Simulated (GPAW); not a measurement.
# A GW chain in GPAW: SrAlSiH (P3m1)

Aim: the G0W0 gap of SrAlSiH (P3m1) on LDA, step by step.

Method: LDA and many-body steps on it, plane waves, in GPAW 26.7.0.

## 1. The starting structure

The structure is trigonal, space group P3m1 (No. 156). Conventional cell: a = 4.229 Å, b = 4.229 Å, c = 4.965 Å, α = 90.00°, β = 90.00°, γ = 120.00°. Nearest to Sr lie 3 H at 2.50 Å and 3 Si at 3.29 Å. Nearest to Al lie 1 H at 1.75 Å and 3 Si at 2.49 Å. Nearest to Si lie 3 Al at 2.49 Å and 3 Sr at 3.29 Å and 3 H at 3.30 Å. H has 1 Al at 1.75 Å and 3 Sr at 2.50 Å nearest. Farther neighbours are not listed.

Structure file:

```cif
data_structure
_symmetry_space_group_name_H-M 'P3m1'
_symmetry_Int_Tables_number 156
_cell_length_a 4.2294
_cell_length_b 4.2294
_cell_length_c 4.9648
_cell_angle_alpha 90.000
_cell_angle_beta 90.000
_cell_angle_gamma 120.000
_cell_volume 76.91
loop_
_atom_site_label
_atom_site_type_symbol
_atom_site_symmetry_multiplicity
_atom_site_Wyckoff_symbol
_atom_site_fract_x
_atom_site_fract_y
_atom_site_fract_z
_atom_site_occupancy
Sr1 Sr 1 a 0.00000 0.00000 0.00018 1
Al1 Al 1 c 0.66667 0.33333 0.46043 1
Si1 Si 1 b 0.33333 0.66667 0.55473 1
H1 H 1 c 0.66667 0.33333 0.10765 1
```

The cell and positions are those that the Materials Project relaxed with its own functionals (PBE, PBE+U or r2SCAN), kept fixed.

## 2. Ground state

This step: GPAW 26.7.0; DFT, LDA, plane waves, PAW.

The ground-state density comes first.

The input, run.py:

```python
import json
import numpy as np
from gpaw.mpi import world
from ase import Atoms
from gpaw import GPAW, PW, FermiDirac

atoms = Atoms(['Sr', 'Al', 'Si', 'H'],
    cell=[[4.2293907080, 0.0000000000, 0.0000000000],
      [-2.1146953540, 3.6627597956, 0.0000000000],
      [0.0000000000, 0.0000000000, 4.9647840000]],
    scaled_positions=[[0.0000000000, 0.0000000000, 0.0001850000],
      [0.6666666667, 0.3333333333, 0.4604260000],
      [0.3333333333, 0.6666666667, 0.5547350000],
      [0.6666666667, 0.3333333333, 0.1076540000]],
    pbc=(True, True, True))
calc = GPAW(mode=PW(600),
    xc='LDA',
    kpts={'size': (6, 6, 6), 'gamma': True},
    occupations=FermiDirac(0.001),
    nbands=-8,
    convergence={'density': 1e-6, 'bands': -3},
    maxiter=100,
    txt='gs.txt')
atoms.calc = calc
res = {'energy': atoms.get_potential_energy()}
kpts = calc.get_ibz_k_points()
res['kpts'] = kpts
res['eigenvalues'] = [calc.get_eigenvalues(kpt=k) for k in range(len(kpts))]
res['n_electrons'] = calc.get_number_of_electrons()
calc.write('gs.gpw')

if world.rank == 0:
    with open('result.json', 'w') as f:
        json.dump(res, f, default=lambda x: x.tolist())
```

Started as:

```bash
mpirun -n 4 gpaw python run.py
```

Numbers of over 12 decimals in the logs are rounded to 6 here.

Log:

```text
__  _  _
 | _ |_)|_||  |
 |__||  | ||/\| - 26.7.0

Input parameters:
  mode=PW(ecut=600.0),
  convergence={'density': 1e-06, 'bands': -3},
  kpts=MonkhorstPack(size=(6, 6, 6), gamma=True),
  maxiter=100,
  nbands=-8,
  occupations=Occupations(name='fermi-dirac', width=0.001, fixmagmom=False),
  xc=XC(name='LDA')
  [... matrices ...]
Diagonalizing LCAO Hamiltonian
Converting LCAO to pw mode

         Si
             Al

             H
       Sr

Atoms  # Å, Bohr magnetons
|   | symbol |         x |        y |        z |    initial magnetic moments |
| 0 |     Sr |  0.000000 | 0.000000 | 0.000918 | ( 0.0000,  0.0000,  0.0000) |
| 1 |     Al |  2.114695 | 1.220920 | 2.285916 | ( 0.0000,  0.0000,  0.0000) |
| 2 |     Si | -0.000000 | 2.441840 | 2.754139 | ( 0.0000,  0.0000,  0.0000) |
| 3 |      H |  2.114695 | 1.220920 | 0.534479 | ( 0.0000,  0.0000,  0.0000) |

Unit cell  # Å
| periodic |         x |        y |        z |  lengths |     angles |
|      yes |  4.229391 | 0.000000 | 0.000000 | 4.229391 |  90.000000 |
|      yes | -2.114695 | 3.662760 | 0.000000 | 4.229391 |  90.000000 |
|      yes |  0.000000 | 0.000000 | 4.964784 | 4.964784 | 120.000000 |

Number of symmetries: 6
Symmetry operations  # r_c * U_cc + t_c -> r_c
|   | kind |            matrix            |
| 0 |  σ   |  1, 1, 0,  0,-1, 0,  0, 0, 1 |
| 1 |  E   |  1, 0, 0,  0, 1, 0,  0, 0, 1 |
| 2 |  C3  |  0, 1, 0, -1,-1, 0,  0, 0, 1 |
| 3 |  σ   |  0,-1, 0, -1, 0, 0,  0, 0, 1 |
| 4 |  σ   | -1, 0, 0,  1, 1, 0,  0, 0, 1 |
| 5 |  C3  | -1,-1, 0,  1, 0, 0,  0, 0, 1 |

BZ-sampling:
  Number of BZ points: 216
  Number of IBZ points: 34

  Monkhorst-Pack size: [6, 6, 6]
  Monkhorst-Pack shift: [0.083333, 0.083333, 0.083333]

K-points  # in reciprocal-cell coordinates
|     |                                coordinates |     weight |
|   0 | (  0.00000000,   0.00000000,   0.00000000) | 0.00462963 |
|   1 | (  0.00000000,   0.00000000,   0.16666667) | 0.00925926 |
|   2 | (  0.00000000,   0.00000000,   0.33333333) | 0.00925926 |
|   3 | (  0.00000000,   0.00000000,   0.50000000) | 0.00462963 |
|   4 | (  0.16666667,   0.00000000,  -0.33333333) | 0.02777778 |
|   5 | (  0.16666667,   0.00000000,  -0.16666667) | 0.02777778 |
|   6 | (  0.16666667,   0.00000000,   0.00000000) | 0.02777778 |
|   7 | (  0.16666667,   0.00000000,   0.16666667) | 0.02777778 |
|   8 | (  0.16666667,   0.00000000,   0.33333333) | 0.02777778 |
|   9 | (  0.16666667,   0.00000000,   0.50000000) | 0.02777778 |
| ... |                                            |            |
|  33 | (  0.50000000,   0.50000000,   0.50000000) | 0.01388889 |

Plane wave coefficients: 2612
Cutoff: 600.0 eV

Spin-components: 1 (collinear spins)
Bands:           17
Projectors:      18
Spin-degeneracy: 2
Datatype:        complex128

  Storage: CPU
  Wave functions: 23_647_136 bytes (5_911_784 per core)
  Projectors: 43_121_248 bytes (10_780_312 per core)
  [... matrices ...]
Parallelization:
  kpt:    4
  domain: 1
  band:   1

Density:
  Valence electrons: 18.0
  Components: 1
  Grid points: [24 24 30]
  Charge: 0.0  # |e|

Potential:
  Grid points: [24 24 30]

species:
  Sr:
    name:    Strontium
    Z:       38.0
    valence: 10
    core:    28
    charge:  0.0  # [|e|]
    compensation charges:
      type: gauss
      rc: 0.40  # [Å]
      lmax: 2
    cutoffs:
      filter: 2.39  # [Å]
      core: 1.85  # [Å]
    projectors
    | kind |    occ | energy [eV] | rcut [Å] |
    |   4s |  2.000 |     -40.901 |    1.291 |
    |   5s |  2.000 |      -3.641 |    1.291 |
    |   4p |  6.000 |     -22.864 |    1.291 |
    |    p |        |       4.348 |    1.291 |
    |    d |        |       0.000 |    1.254 |

    Using partial waves for Sr as LCAO basis

  Al:
    name:    Aluminium
    Z:       13.0
    valence: 3
    core:    10
    charge:  0.0  # [|e|]
    compensation charges:
      type: gauss
      rc: 0.34  # [Å]
      lmax: 2
    cutoffs:
      filter: 1.91  # [Å]
      core: 2.36  # [Å]
    projectors
    | kind |    occ | energy [eV] | rcut [Å] |
    |   3s |  2.000 |      -7.830 |    1.085 |
    |   3p |  1.000 |      -2.783 |    1.085 |
    |    s |        |      19.382 |    1.085 |
    |    p |        |      24.428 |    1.085 |
    |    d |        |       0.000 |    1.085 |

    Using partial waves for Al as LCAO basis

  Si:
    name:    Silicon
    Z:       14.0
    valence: 4
    core:    10
    charge:  0.0  # [|e|]
    compensation charges:
      type: gauss
      rc: 0.33  # [Å]
      lmax: 2
    cutoffs:
      filter: 1.86  # [Å]
      core: 2.06  # [Å]
    projectors
    | kind |    occ | energy [eV] | rcut [Å] |
    |   3s |  2.000 |     -10.878 |    1.058 |
    |   3p |  2.000 |      -4.162 |    1.058 |
    |    s |        |      16.334 |    1.058 |
    |    p |        |      23.049 |    1.058 |
    |    d |        |       0.000 |    1.058 |

    Using partial waves for Si as LCAO basis

  H:
    name:    Hydrogen
    Z:       1.0
    valence: 1
    core:    0
    charge:  0.0  # [|e|]
    compensation charges:
      type: gauss
      rc: 0.15  # [Å]
      lmax: 2
    cutoffs:
      filter: 0.85  # [Å]
      core: 0.53  # [Å]
    projectors
    | kind |    occ | energy [eV] | rcut [Å] |
    |   1s |  1.000 |      -6.353 |    0.476 |
    |    s |        |      20.858 |    0.476 |
    |    p |        |       0.000 |    0.476 |

    Using partial waves for H as LCAO basis

Reference energy: -100845.998512  # eV

eigensolver:
  PPCG
  Converge bands: -3
  niter=2

density mixing:
  MSR1-Mixer
  Pratt-step length: 0.05
  Maximum mixing coefficient: 0.75
  Old densities: 10
  SVD Regularization: 0.005
  Good broyden scale: 1.0
  Trust region scale: 1.0
  Backstep threshold: 4.0
  History deletion threshold: 6.0
  Fourier metric: weight=20.0, sigma=0.015

occupation numbers:
  Fermi-Dirac:
    width: 0.0010  # eV

poisson solver:
  ecut: 4800.0  # eV

xc functional:
  name: None

Initialization done in: 0.802 s

convergence criteria:
- Maximum integral of absolute [dens]ity change: 1e-06 electrons / valence electron
- Maximum [total energy] change in last 3 cyles: 0.0005 eV / valence electron
- Maximum integral of absolute [eigenst]ate change: 4e-08 eV^2 / valence electron
maximum number of iterations: 100

SCF iterations
|iter     |     time |      energy | eigst |  dens |
|iter:   1|  |  -18.059471 | +1.06 |       |
|iter:   2|  |  -17.971635 | +0.14 | -0.95 |
|iter:   3|  |  -17.509852 | -0.47 | -0.99 |
|iter:   4|  |  -17.482535 | -1.26 | -1.54 |
|iter:   5|  |  -17.482399 | -1.71 | -2.16 |
|iter:   6|  |  -17.482438c| -2.42 | -2.49 |
|iter:   7|  |  -17.482438c| -2.71 | -3.45 |
|iter:   8|  |  -17.482438c| -3.55 | -3.92 |
|iter:   9|  |  -17.482438c| -4.61 | -4.50 |
|iter:  10|  |  -17.482438c| -5.60 | -5.21 |
|iter:  11|  |  -17.482438c| -6.42 | -5.92 |
|iter:  12|  |  -17.482438c| -6.97 | -6.40c|
|iter:  13|  |  -17.482438c| -8.13c| -7.16c|

Converged in 13 steps
SCF loop duration: 5.547 s (0.427 s/step)
Energy contributions relative to reference atoms: (reference = -100845.998512)
  [... matrices ...]
Energy contributions:
  Kinetic:          14.743568
  Coulomb:         -10.813332
  Zero:             -0.259767
  External:          0.000000
  Xc:              -21.152907
  Entropy:          -0.000000
  Spinorbit:         0.000000
  ----------------------------
  Free energy:     -17.482438
  Extrapolated:    -17.482438

dipole moment: (-7.914062, -14.552078, -19.970241)  # |e|*Ang

Fermi level: 5.475
Eigenvalues  # (at kpt = [0.000, 0.000, 0.000])
| band index |      eig [eV] | occ [0-2] |
|          0 |       -29.934 |     2.000 |
|          1 |       -12.096 |     2.000 |
|          2 |       -11.925 |     2.000 |
|          3 |       -11.925 |     2.000 |
|          4 |        -4.268 |     2.000 |
|          5 |         0.714 |     2.000 |
|          6 |         3.644 |     2.000 |
|          7 |         4.435 |     2.000 |
|          8 |         4.435 |     2.000 |
|          9 |         6.546 |     0.000 |
|         10 |         8.007 |     0.000 |
|         11 |         8.007 |     0.000 |
|         12 |         9.328 |     0.000 |
|         13 |         9.328 |     0.000 |
|         14 |         9.631 |     0.000 |
|         15 |         9.631 |     0.000 |
|         16 |         9.693 |     0.000 |

Gap: 0.540 eV
Transition (v -> c):
  (s=0, k=3, n=8, [0.00, 0.00, 0.50]) -> (s=0, k=30, n=9, [0.50, 0.50, 0.00])
Direct/indirect transitions are different
Direct gap: 1.228 eV
Transition at: (s=0, k=30, n=8, [0.50, 0.50, 0.00])
# Writing to gs.gpw (mode='')
  [... matrices ...]
```

It took 7.8 s on 4 MPI ranks of Arm Neoverse V2, shared host; peak memory 0.71 GiB; 31 s of CPU time.

This step gave:

* total energy: -17.48 eV
* gap: 0.5399 eV
* k of the valence top: 0, 0, 0.5
* k of the conduction bottom: 0.5, 0.5, 0
* least direct gap: 1.228 eV

The gap is indirect, with the least direct gap 0.69 eV higher.

## 3. Empty states on the mesh, 3×3×2 mesh, 268 bands

The sums over transitions need many empty states on a uniform mesh; this step solves for them.

The input, run.py:

```python
import json
import numpy as np
from gpaw.mpi import world
from gpaw import GPAW

calc = GPAW('gs.gpw').fixed_density(kpts={'size': (3, 3, 2), 'gamma': True},
    parallel={'domain': 1, 'band': 1},
    txt='nscf.txt')
calc.diagonalize_full_hamiltonian(nbands=268)
calc.write('full.gpw', mode='all')
res = {}
kpts = calc.get_ibz_k_points()
res['kpts'] = kpts
res['eigenvalues'] = [calc.get_eigenvalues(kpt=k) for k in range(len(kpts))]
res['n_electrons'] = calc.get_number_of_electrons()

if world.rank == 0:
    with open('result.json', 'w') as f:
        json.dump(res, f, default=lambda x: x.tolist())
```

Started as:

```bash
mpirun -n 4 gpaw python run.py
```

Log:

```text
Diagonalizing LCAO Hamiltonian
Converting LCAO to pw mode
convergence criteria:
- Maximum integral of absolute [eigenst]ate change: 4e-08 eV^2 / valence electron
maximum number of iterations: 100

SCF iterations
|iter     |     time |      energy | eigst |  dens |
|iter:   1|  |             | +1.08 |       |
|iter:   2|  |             | +0.26 |       |
|iter:   3|  |             | -0.12 |       |
[...]
|iter:  25|  |             | -6.90 |       |
|iter:  26|  |             | -7.36 |       |
|iter:  27|  |             | -8.20c|       |
SCF steps: 27
  __  _  _
 | _ |_)|_||  |
 |__||  | ||/\| - 26.7.0

Input parameters:
  mode=PW(ecut=600.0),
  convergence={'density': 1e-06, 'bands': -3},
  gpts=array([24, 24, 30]),
  kpts=MonkhorstPack(size=(3, 3, 2), gamma=True),
  maxiter=100,
  nbands=17,
  occupations=Occupations(name='fermi-dirac', width=0.001, fixmagmom=False),
  parallel={'domain': 1, 'band': 1},
  xc=XC(name='LDA')
Matrix size: 2557x2557
# Writing to full.gpw (mode='all')
  [... matrices ...]

timing:  # [seconds]
  Total: 25.968  # ━━━━━━━━━━━━━━━━━━━━━━━━━━━━━━━━━━━━━━━━━━━━━━━━━━━━━━━━━━
```

Wall time 30 s (4 MPI ranks); peak memory 2.4 GiB; 2 min of CPU time.

Numbers from this step:

| Item | Value |
| --- | --- |
| gap | 0.9054 eV |
| k of the valence top | 0, 0, 0.5 |
| k of the conduction bottom | 0.3333, 0, 0 |
| least direct gap | 1.727 eV |
| k points computed | 6 |
| lowest point of the top converged band, above the valence top | 117.5008 eV |

On this mesh the gap is 0.905 eV. The earlier step found 0.540 eV, so this mesh misses an edge.

(Part 1 of 2 ends here.)

[Paths, hosts, dates, memory and timing lines, banners, echoed tables and standing remarks are left out of the program output.]

[Logs are printed without paths, hosts, clocks, repeated set-up lines and the standing remarks that a program may print on its own settings, such as how far it seeks lower states.]

[Runs of the session that timed out or met a known fault of the program may be left out.]

[Hosts, paths, dates, database ids (printed as entryN), source tags and the programs' standing remarks are cut or masked in the printed files.]
